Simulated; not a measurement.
# Bands by layer and vacuum level of monolayer T-SnSe2, strain -1 %

How far below the vacuum do the levels of monolayer T-SnSe2, strain -1 % lie, and where along the normal do they sit? Spin–orbit coupling is left out of the bands unless a step names it.

Program: an electronic-structure code. Level of theory: DFT, PBEsol, plane-wave PAW, scalar-relativistic; PAW set soft_1. Results are calculated unless marked as measured.

**1. Starting point**

Symmetry: P-3m1, No. 164, trigonal system. Conventional cell: a = 3.811 Å, b = 3.811 Å, c = 6.136 Å, α = 90.00°, β = 90.00°, γ = 120.00°. Nearest to Sn lie 6 Se at 2.68 Å. Se has 3 Sn at 2.68 Å nearest. Farther neighbours and most contacts between anions are not listed.

**2. The crystal that the slab is cut from**

The crystal itself, as given and without relaxation, is the reference for what the surface changes.

Contents of input.yaml:

```yaml
crystal:
  lattice:
    - [3.811, 0.0, 0.0]
    - [-1.9055, 3.3004228138, 0.0]
    - [0.0, 0.0, 6.136]
  atoms:
    - { symbol: Sn, position: [0.0, 0.0, 0.0] }
    - { symbol: Se, position: [0.6666666667, 0.3333333333, 0.751] }
    - { symbol: Se, position: [0.3333333333, 0.6666666667, 0.249] }
kpoints:
  mp_grid: { grid: [12, 12, 6] }
scf:
  occupations: { method: fermi_dirac, width: 0.02 }
  n_extra_bands: 12
hamiltonian:
  xc: pbesol
  pseudopotentials: { kind: paw, paw: { folder: soft_1 }, xc_functional: pbe }
output:
  forces: true
  stress: true
  dos:
    projected: true
    de: 0.05
    e_range: [-30, 12]
    nscf_kmesh: { grid: [12, 12, 8] }
```

Command:

```
> dft run input.yaml --threads 4 --pin off --max-ram 11264MiB --backend cpu --events-out ev --progress --plain --runs-dir out
```

Numbers of over 12 decimals in the logs are rounded to 6 here.

What it wrote:

```text
scf.n_extra_bands = 12 over 23 filled bands (N_el = 46.0): the run solves 35 bands
Engine: dft, x86_64-unknown-linux-gnu
Pseudopotentials: kind: paw
Pseudopotential: Sn, paw, valence charge 14, recommended cutoff 420 eV (normal), soft_1/Sn.paw
Pseudopotential: Se, paw, valence charge 16, recommended cutoff 420 eV (normal), soft_1/Se.paw
Functional definition: PBEsol
  exchange = pbesol_x
  correlation = pbesol_c
Crystal: 3 atoms, lattice volume = 77.178 Å³
Basis set: ecut = 420 eV, 1485 PW (Γ), exchange–correlation on 54×54×90 points (8 copies of the dense FFT grid, shifted against one another)
Bands: 35, of which v1, the nominal top of the filled ones, is band 23 counted from 1 (22 counted from 0)
Symmetry: 12 space group operations
Space group: P-3m1 (ITA 164), of the structure as read, at distance tolerance 4.3e-5 Å
k-points: 100 of 864
Non-local potential: Sn, projectors of the file, l = 0: 2, l = 1: 2, l = 2: 2, l = 3: 1
Non-local potential: Se, projectors of the file, l = 0: 2, l = 1: 2, l = 2: 3, l = 3: 1
PAW form: soft (Blöchl's): semilocal exchange-correlation on the pseudo side does not see the compensation charge
PAW frozen core: Sn, regenerated for the run's functional, and the local potential with it (the file was generated under x = pbe(κ = 0.804, μ = 0.219515), c = pbe(β = 0.066725))
PAW frozen core: Se, regenerated for the run's functional, and the local potential with it (the file was generated under x = pbe(κ = 0.804, μ = 0.219515), c = pbe(β = 0.066725))
PAW one-centre angular grid: Sn, 590 points (default); XC on 64 Gauss nodes
PAW one-centre angular grid: Se, 590 points (default); XC on 64 Gauss nodes
Initial density: superposition of atomic densities (chi_scale 0.1, normalization cell, long waves kept (reshape's long-wave potential 0.09 eV rms))
Initial wavefunctions: pseudopotential atomic-orbital guess
Functional: x = pbesol(κ = 0.804, μ = 0.123457), c = pbesol(β = 0.046)
SCF iter   1: F=—  HF=-16799.677173 eV  |F-HF|=—  |Δ(HF+E_count)|=         —  Δρ=3.22e-2  dr2=1.50e0  ethr=3.10e-3  ⟨swp⟩=6.4  Hψ=16241  notcnv=0  defer=160
preconditioner: auto → Resta (q_TF=auto, 2.503 Å⁻¹)  ε∞=2.5  [insulator: Δε(μ)=0.549 eV  Ē_g=13.803 eV  σ=0.020 eV  W_gap=1.00  n_scr=22 (ndim 8)  ℏωp=16.9 eV  f_vac=0.045  D(μ)=0.00/eV (n_scr^D=0)  ε∞_Penn≈2.5]
SCF iter   2: F=—  HF=-16799.307686 eV  |F-HF|=—  |Δ(HF+E_count)|=   3.69e-1  Δρ=1.51e-2  dr2=1.22e-1  ethr=3.10e-3  ⟨swp⟩=2.3  Hψ=4906  notcnv=0  defer=641
SCF iter   3: F=—  HF=-16799.275911 eV  |F-HF|=—  |Δ(HF+E_count)|=   3.18e-2  Δρ=6.17e-3  dr2=1.98e-2  ethr=2.66e-4  ⟨swp⟩=2.1  Hψ=3563  notcnv=0  defer=641
SCF iter   4: F=—  HF=-16799.272686 eV  |F-HF|=—  |Δ(HF+E_count)|=   3.23e-3  Δρ=7.29e-4  dr2=5.15e-4  ethr=4.30e-5  ⟨swp⟩=3.0  Hψ=5720  notcnv=0  defer=641
SCF iter   5: F=—  HF=-16799.272643 eV  |F-HF|=—  |Δ(HF+E_count)|=   4.28e-5  Δρ=3.72e-4  dr2=8.05e-5  ethr=1.12e-6  ⟨swp⟩=2.0  Hψ=5159  notcnv=0  defer=641
SCF iter   6: F=—  HF=-16799.272743 eV  |F-HF|=—  |Δ(HF+E_count)|=   9.99e-5  Δρ=6.78e-5  dr2=4.37e-6  ethr=1.75e-7  ⟨swp⟩=2.4  Hψ=4815  notcnv=0  defer=641
SCF iter   7: F=—  HF=-16799.272748 eV  |F-HF|=—  |Δ(HF+E_count)|=   4.78e-6  Δρ=2.08e-5  dr2=3.11e-7  ethr=9.51e-9  ⟨swp⟩=2.1  Hψ=4620  notcnv=0  defer=641
SCF iter   8: F=-16799.272748 eV  HF=-16799.272748 eV  |F-HF|=2.78e-8  |Δ(HF+E_count)|=   8.96e-7  Δρ=3.45e-6  dr2=1.32e-8  ethr=2.17e-10  ⟨swp⟩=11.9  Hψ=20121  notcnv=0
SCF 1 converged in 8 iterations: F = -16799.272748 eV  dr2 = 1.32e-8
  greatest PAW one-centre occupation: 1.000 electrons in one spin orbital (limit 2), on the Se atom at site 2 (counted from 0), in its partial waves of l = 2
NSCF: frozen V_eff on 131 k-points
SCF converged after 8 iterations
Free energy (F): -16799.272748 eV
Harris-Foulkes:  -16799.272748 eV  (|F-HF|=2.78e-8)
Internal energy: -16799.272748 eV  (E = F + TS)
E sigma→0 (E₀):  -16799.272748 eV
Fermi energy:    8.118825 eV
--- Per-component energies (eV) ---
  E_band       = -875.071689
  E_kinetic    = 391.947821
  E_local      = -6718.629232  (includes V_loc(G=0)·N_el)
  E_nonlocal   = -558.358387
  E_hartree    = 3488.284638
  E_xc         = -293.909263
  E_vxc        = -261.299322  (∫ρ·V_xc dr)
  E_paw        = -8470.714967  (= ΣΔE_a)
  E_vpaw       = -705.297763  (= ΣTr[D̂ρ^β])
  E_aug_tail   = -0.000479  (compensation charges beyond the density's cutoff)
  E_ewald      = -4640.194622
  E_core_change = 2.301743  (= ΣΔE_core)
  E_smearing   = -0.000000  (= −TS)
  E_closure    = 0.000000  (closes the sum)
  Σ components = -16799.272748   (vs F -16799.272748, Δ=0.00e0)
--- Forces (eV/Å), atoms counted from 1 ---
  atom   1  Sn    -0.00000000    -0.00000000     0.00000000
  atom   2  Se    -0.00000000    -0.00000000    -0.60112414
  atom   3  Se     0.00000000     0.00000000     0.60112414
  max |Σ_I F_I| component: 1.11e-16 eV/Å
--- Stress (GPa, compression-positive) ---
        1.863027      -0.000000      -0.000000
        0.000000       1.863027       0.000000
       -0.000000      -0.000000       3.746673
  P = ⅓ Tr σ = 2.4909 GPa (24.909 kbar)
--- Band table (eV; the first three rows and the last of 100) ---
  k-point 0: bands = [... 19 lower, 7.0537, 7.3656, 7.3656, 7.7516, 8.7563, 10.5977, 12.3442, 12.3442, ... 8 higher]
  k-point 1: bands = [... 19 lower, 7.0247, 7.0576, 7.4103, 7.4103, 9.3056, 10.6038, 12.2730, 12.2730, ... 8 higher]
  k-point 2: bands = [... 19 lower, 6.9812, 6.9812, 7.4861, 7.4861, 9.9044, 10.5964, 12.1368, 12.1368, ... 8 higher]
  k-point 99: bands = [... 19 lower, 3.5010, 4.0003, 7.3829, 7.3829, 10.2725, 12.4155, 12.4155, 13.9310, ... 8 higher]
```

The job ended after 12 s (4 threads of Intel Xeon at 2.50GHz (Skylake/Cascade Lake), shared host; peak memory 0.54 GiB).

This step gave:

| Property | Result |
| --- | --- |
| free energy | -16799.2727 eV |
| Fermi energy | 8.119 eV |
| symmetry operations | 12 |
| pressure | 2.491 GPa |
| gap on the k-mesh | 0.6475 eV |
| zero of energy | valence-band maximum |
| share of occupied states in no projected shell | 0.0047 of the occupied states in the window |

Simulated valence spectra by photon energy, shown to 13 eV, since a deeper line would dwarf them at some energies; the 100 % can be that line's tail at the edge; this run's widths, added to any smearing of the DOS itself: Gaussian 0.35 eV, Lorentzian 0.1 eV. Intensity against binding energy, zero at the valence-band maximum; values in % of the maximum within 13 eV:

| binding energy (eV) | 21.2 eV | 100 eV | 400 eV | 1486.7 eV | 8047.8 eV |
| --- | --- | --- | --- | --- | --- |
| -1.0 | 0.859 | 0.251 | 0.716 | 0.604 | 0.200 |
| -0.5 | 1.94 | 0.505 | 1.55 | 1.30 | 0.413 |
| 0.0 | 21.3 | 4.92 | 16.3 | 13.6 | 4.04 |
| 0.5 | 98.2 | 22.8 | 75.1 | 62.8 | 18.8 |
| 1.0 | 75.0 | 18.1 | 58.0 | 49.1 | 15.7 |
| 1.5 | 48.2 | 11.7 | 37.5 | 32.0 | 10.7 |
| 2.0 | 38.1 | 9.81 | 30.2 | 26.4 | 9.72 |
| 2.5 | 51.3 | 13.5 | 41.0 | 36.3 | 14.0 |
| 3.0 | 49.3 | 13.0 | 39.5 | 35.2 | 13.8 |
| 3.5 | 33.7 | 9.53 | 27.7 | 24.8 | 10.3 |
| 4.0 | 28.9 | 8.23 | 23.8 | 21.5 | 8.98 |
| 4.5 | 30.8 | 8.65 | 25.3 | 23.1 | 9.75 |
| 5.0 | 6.47 | 2.21 | 5.73 | 5.25 | 2.48 |
| 5.5 | 3.34 | 4.34 | 6.16 | 5.85 | 4.87 |
| 6.0 | 8.46 | 11.7 | 16.3 | 15.6 | 13.4 |
| 6.5 | 8.08 | 12.0 | 16.5 | 15.9 | 14.4 |
| 7.0 | 11.5 | 15.6 | 22.3 | 21.4 | 19.6 |
| 7.5 | 10.8 | 13.6 | 19.9 | 19.1 | 17.5 |
| 8.0 | 0.662 | 0.903 | 1.30 | 1.22 | 1.02 |
| 8.5 | 0.264 | 0.455 | 0.625 | 0.571 | 0.429 |
| 9.0 | 0.172 | 0.403 | 0.522 | 0.472 | 0.343 |
| 9.5 | 0.128 | 0.438 | 0.535 | 0.486 | 0.361 |
| 10.0 | 0.102 | 0.555 | 0.641 | 0.591 | 0.465 |
| 10.5 | 0.0840 | 0.841 | 0.920 | 0.869 | 0.740 |
| 11.0 | - | 1.78 | 1.86 | 1.81 | 1.67 |
| 11.5 | - | 19.5 | 19.5 | 19.4 | 19.3 |
| 12.0 | - | 90.4 | 90.8 | 91.1 | 91.0 |
| 12.5 | - | 47.8 | 49.2 | 49.9 | 49.7 |

Maxima picked by a test of local sharpness, so broad peaks and shoulders can be missing; peaks within 0.45 eV of a curve's cut are left out. Valence peaks, by row:

| photon energy (eV) | binding energy (eV) | height (% of the maximum within 13 eV) | main shell | its share (%) |
| --- | --- | --- | --- | --- |
| 21.2 | 7.274 | 16.1 | Se 4p | 99.75 |
| 21.2 | 6.124 | 9.353 | Se 4p | 99.5 |
| 21.2 | 4.324 | 34.25 | Se 4p | 86.06 |
| 21.2 | 2.724 | 55.25 | Se 4p | 90.63 |
| 21.2 | 0.5237 | 100 | Se 4p | 99.39 |
| 100 | 21.17 | 1922 | Sn 4d | 99.93 |
| 100 | 11.87 | 100 | Se 4s | 95.29 |
| 100 | 7.274 | 20.57 | Sn 5s | 63.77 |
| 100 | 6.174 | 13.14 | Se 4s | 45.44 |
| 100 | 4.324 | 9.552 | Se 4p | 64.45 |
| 100 | 2.724 | 14.46 | Se 4p | 72.32 |
| 100 | 0.5237 | 23.26 | Se 4p | 89.25 |
| 400 | 21.17 | 2328 | Sn 4d | 99.91 |
| 400 | 11.87 | 100 | Se 4s | 92.43 |
| 400 | 7.274 | 29.96 | Sn 5s | 46.92 |
| 400 | 6.174 | 18.3 | Se 4p | 37.46 |
| 400 | 4.324 | 28.09 | Se 4p | 77.38 |
| 400 | 2.724 | 44.15 | Se 4p | 83.62 |
| 400 | 0.5237 | 76.47 | Se 4p | 95.84 |
| 1487 | 21.17 | 1657 | Sn 4d | 99.88 |
| 1487 | 11.87 | 100 | Se 4s | 92.86 |
| 1487 | 7.274 | 28.77 | Sn 5s | 51.75 |
| 1487 | 6.174 | 17.48 | Se 4s | 33.3 |
| 1487 | 4.324 | 25.53 | Se 4p | 70.99 |
| 1487 | 2.724 | 39.17 | Se 4p | 78.6 |
| 1487 | 0.5237 | 63.94 | Se 4p | 95.57 |
| 8048 | 21.17 | 200.6 | Sn 4d | 99.31 |
| 8048 | 11.87 | 100 | Se 4s | 96.27 |
| 8048 | 7.274 | 26.29 | Sn 5s | 74.14 |
| 8048 | 6.174 | 15.3 | Sn 5s | 49.52 |
| 8048 | 4.324 | 10.69 | Se 4p | 48.8 |
| 8048 | 2.724 | 15.22 | Se 4p | 58.21 |
| 8048 | 0.5237 | 19.17 | Se 4p | 91.72 |

Recipe: projected DOS times atomic cross section and asymmetry factor (linear light, 0° from the polarisation), occupied states only, Fermi edge at 20 K, a Lorentzian width of 0.1 eV growing by 0 eV per eV of binding energy, and a resolution of 0.35 eV. Curves are cut 10 eV under the photon energy, above any shell that the free atom's threshold puts out of reach, or at the lower edge of the window: 10.8 eV at 21.2 eV, 22.8 eV at 100 eV, 22.8 eV at 400 eV, 22.8 eV at 1486.7 eV and 22.8 eV at 8047.8 eV. Matrix elements of the solid and inelastic losses aren't modelled, nor non-dipole terms, which matter above 3 keV.

How the area divides among the shells (%):

| shell | 21.2 eV | 100 eV | 400 eV | 1486.7 eV | 8047.8 eV |
| --- | --- | --- | --- | --- | --- |
| Sn 5s | 0.0 | 1.7 | 1.4 | 2.0 | 9.7 |
| Sn 5p | 5.5 | 0.3 | 1.1 | 1.8 | 4.3 |
| Sn 4d | 0.0 | 83.1 | 77.4 | 72.5 | 32.4 |
| Se 4s | 0.0 | 10.3 | 7.7 | 10.1 | 39.1 |
| Se 4p | 94.5 | 4.6 | 12.4 | 13.6 | 14.6 |

**3. Relaxing the atoms**

System of this step: SnSe2. The cell holds 3 atoms: 2 Se and 1 Sn. Its edges and angles: a = 3.773 Å, b = 3.773 Å, c = 18.056 Å, α = 90.0°, β = 90.0°, γ = 120.0°. It derives from SnSe2. How the cell was made: sheets cut from a layered crystal; 1 sheet; biaxial strain (%): -1. Regions: L1, 1 atom (1 Se); L2, 1 atom (1 Sn); L3, 1 atom (1 Se). Vacuum lies along c.

Levels and vacuum steps follow bond lengths, so the atoms are relaxed first. A dispersion term is on.

Contents of input.yaml:

```yaml
crystal:
  lattice:
    - [3.77289, 0.0, 0.0]
    - [-1.886445, 3.2674185859, 0.0]
    - [0.0, 0.0, 18.055728]
  atoms:
    - { symbol: Se, position: [0.333333333, 0.666666667, 0.584619352] }
    - { symbol: Sn, position: [0.0, 0.0, 0.5] }
    - { symbol: Se, position: [0.666666667, 0.333333333, 0.415380648] }
kpoints:
  mp_grid: { grid: [6, 6, 1] }
scf:
  occupations: { method: fermi_dirac, width: 0.02 }
  n_extra_bands: 8
hamiltonian:
  xc: pbesol
  pseudopotentials: { kind: paw, paw: { folder: soft_1 }, xc_functional: pbe }
  dispersion: d3bj
output:
  forces: true
  write_potential: true
  volumetric_format: []
relax:
  f_tol: 0.03
  max_steps: 45
```

What it wrote:

```text
[...]
Crystal: 3 atoms, lattice volume = 222.584 Å³
Basis set: ecut = 420 eV, 4393 PW (Γ), exchange–correlation on 54×54×250 points (8 copies of the dense FFT grid, shifted against one another)
Bands: 31, of which v1, the nominal top of the filled ones, is band 23 counted from 1 (22 counted from 0)
Symmetry: 12 space group operations
[...]
k-points: 7 of 36
[...]
iter 1 solved again at ethr=2.12e-3 eV; its pass at ethr=3.10e-3 eV (dr2=9.77e-1 eV) is discarded
[...]
SCF iter   6: F=-16799.821012 eV  HF=-16799.821010 eV  |F-HF|=2.39e-6  |Δ(HF+E_count)|=   1.51e-5  Δρ=5.75e-5  dr2=3.81e-6  ethr=4.89e-8  ⟨swp⟩=12.0  Hψ=1884  notcnv=0
SCF 1 converged in 6 iterations: F = -16799.821012 eV  dr2 = 3.81e-6
[...]
relax step   1: F+E_penalty+E_count = -16799.82101211 eV  Δ(F+E_penalty+E_count) = +0.000e0 eV  max|allowed force component| = 6.752e-1 eV/Å  Δτ_max = 0.0000 Å  (6 SCF iters, dr2 threshold 2.25e-5 eV, accepted)
[...]
SCF iter   5: F=-16799.697422 eV  HF=-16799.697443 eV  |F-HF|=2.15e-5  |Δ(HF+E_count)|=   1.64e-5  Δρ=6.95e-5  dr2=1.79e-5  ethr=6.19e-8  ⟨swp⟩=10.7  Hψ=1689  notcnv=0
SCF 2 converged in 5 iterations: F = -16799.697422 eV  dr2 = 1.79e-5
relax step   2: F+E_penalty+E_count = -16799.69742194 eV  Δ(F+E_penalty+E_count) = +1.236e-1 eV  max|allowed force component| = 1.210e0 eV/Å  Δτ_max = 0.1950 Å  (5 SCF iters, dr2 threshold 2.85e-5 eV, rejected (line search))
SCF iter   1: F=—  HF=-16799.870929 eV  |F-HF|=—  |Δ(HF+E_count)|=         —  Δρ=3.17e-3  dr2=2.35e-2  ethr=5.52e-4  ⟨swp⟩=4.9  Hψ=651  notcnv=0  defer=11
[...]
SCF iter   7: F=-16799.862557 eV  HF=-16799.862557 eV  |F-HF|=6.04e-10  |Δ(HF+E_count)|=   6.96e-8  Δρ=1.49e-6  dr2=4.49e-9  ethr=2.17e-10  ⟨swp⟩=10.7  Hψ=1320  notcnv=0
SCF 3 converged in 7 iterations: F = -16799.862557 eV  dr2 = 4.49e-9
relax step   3: F+E_penalty+E_count = -16799.86255690 eV  Δ(F+E_penalty+E_count) = -4.154e-2 eV  max|allowed force component| = 7.782e-2 eV/Å  Δτ_max = 0.0709 Å  (7 SCF iters, accepted)
SCF iter   1: F=—  HF=-16799.863202 eV  |F-HF|=—  |Δ(HF+E_count)|=         —  Δρ=2.07e-4  dr2=9.50e-5  ethr=1.87e-6  ⟨swp⟩=3.7  Hψ=511  notcnv=0  defer=20
[...]
SCF iter   5: F=-16799.863153 eV  HF=-16799.863153 eV  |F-HF|=2.30e-8  |Δ(HF+E_count)|=   1.51e-8  Δρ=2.88e-6  dr2=2.42e-8  ethr=2.17e-10  ⟨swp⟩=10.6  Hψ=1373  notcnv=0
SCF 4 converged in 5 iterations: F = -16799.863153 eV  dr2 = 2.42e-8
relax step   4: F+E_penalty+E_count = -16799.86315265 eV  Δ(F+E_penalty+E_count) = -5.957e-4 eV  max|allowed force component| = 1.387e-3 eV/Å  Δτ_max = 0.0075 Å  (5 SCF iters, accepted)
NSCF: frozen V_eff on 7 k-points
the band table was solved once a step of the walk had ended and its energy, with any forces and stress, was formed, with the checks that follow a solve (1452 applications of the Hamiltonian). They found nothing against the state; the energy, forces and stress were not computed again (output.eigenvalues in the input reference)
SCF converged after 5 iterations
Free energy (F): -16799.863153 eV
[...]
Internal energy: -16799.863153 eV  (E = F + TS)
E sigma→0 (E₀):  -16799.863153 eV
Fermi energy:    -0.814861 eV
[...]
--- Forces (eV/Å), atoms counted from 1 ---
  atom   1  Se    -0.00000000     0.00000000    -0.00138731
  atom   2  Sn     0.00000000    -0.00000000     0.00000000
  atom   3  Se    -0.00000000    -0.00000000     0.00138731
  max |Σ_I F_I| component: 2.31e-18 eV/Å
--- Band table (eV; the first three rows and the last of 7) ---
  k-point 0: bands = [... 19 lower, -1.6537, -1.6537, -1.2424, -1.2424, 0.5119, 1.9054, 3.4678, 3.4678, ... 4 higher]
  k-point 1: bands = [... 19 lower, -2.5448, -2.3511, -2.2724, -1.1912, 1.1591, 2.6781, 3.8063, 4.0411, ... 4 higher]
  k-point 2: bands = [... 19 lower, -3.6284, -3.1740, -2.0483, -1.4269, 0.0921, 2.9597, 4.1053, 4.5746, ... 4 higher]
  k-point 6: bands = [... 19 lower, -5.0460, -4.6759, -2.1718, -2.1718, 0.6125, 3.9875, 3.9875, 5.4769, ... 4 higher]
--- Relaxed structure (4 steps of the walk, 3 accepted, 0 SCFs on fresh bases) ---
  F+E_penalty+E_count = -16799.86315265 eV   max|allowed force component| = 1.387e-3 eV/Å
  atoms:
    - { symbol: Se, position: [0.333333, 0.666667, 0.588131] }
    - { symbol: Sn, position: [0, 0, 0.500000] }
    - { symbol: Se, position: [0.666667, 0.333333, 0.411869] }
```

Elapsed: 7.9 s, on 4 threads; peak memory 0.55 GiB; 25 s of CPU time.

The steps of the relaxation:

| step | energy less that of the first step (eV) | largest force component (eV/Å) |
| --- | --- | --- |
| 1 | 0.0000 | 0.6752 |
| 2 | 0.1236 | 1.2101 |
| 3 | -0.0415 | 0.0778 |
| 4 | -0.0421 | 0.0014 |

Relaxation step 2 was tried and not accepted.

Forces are held to the 12 operations that the run works with; a distortion that breaks them can't arise in this run.

The atoms that moved most (Å):

| atom | dx | dy | dz | length |
| --- | --- | --- | --- | --- |
| Se3 | 0.000 | 0.000 | -0.063 | 0.063 |
| Se1 | 0.000 | 0.000 | 0.063 | 0.063 |

The relaxed structure:

```xyz
3
Lattice="3.7729 0.0000 0.0000 -1.8864 3.2674 0.0000 0.0000 0.0000 18.0557" Properties=species:S:1:pos:R:3
Se    0.0000    2.1783   10.6191
Sn    0.0000    0.0000    9.0279
Se    1.8864    1.0891    7.4366
```

This step gave:

* free energy: -16799.8632 eV
* Fermi energy: -0.8149 eV
* gap on the k-mesh: 0.7382 eV
* ionisation potential, upper face: 5.926 eV
* upper vacuum level less the lowest empty level (Kohn–Sham affinity): 5.188 eV
* ionisation potential, lower face: 5.926 eV

The relaxation ends 14 meV an atom lower, with a largest force component of 0.0014 eV/Å.

(Continued in part 2 of 3.)

[Logs are printed without paths, hosts, clocks, repeated set-up lines and the standing remarks that a program may print on its own settings, such as how far it seeks lower states.]

[Hosts, paths, dates, database ids (printed as entryN), source tags and the programs' standing remarks are cut or masked in the printed files.]

[Maps of the electrostatic potential energy from the program leave out the sawtooth potential of an applied field or a dipole correction, so their vacuum need not be flat; work functions include it.]
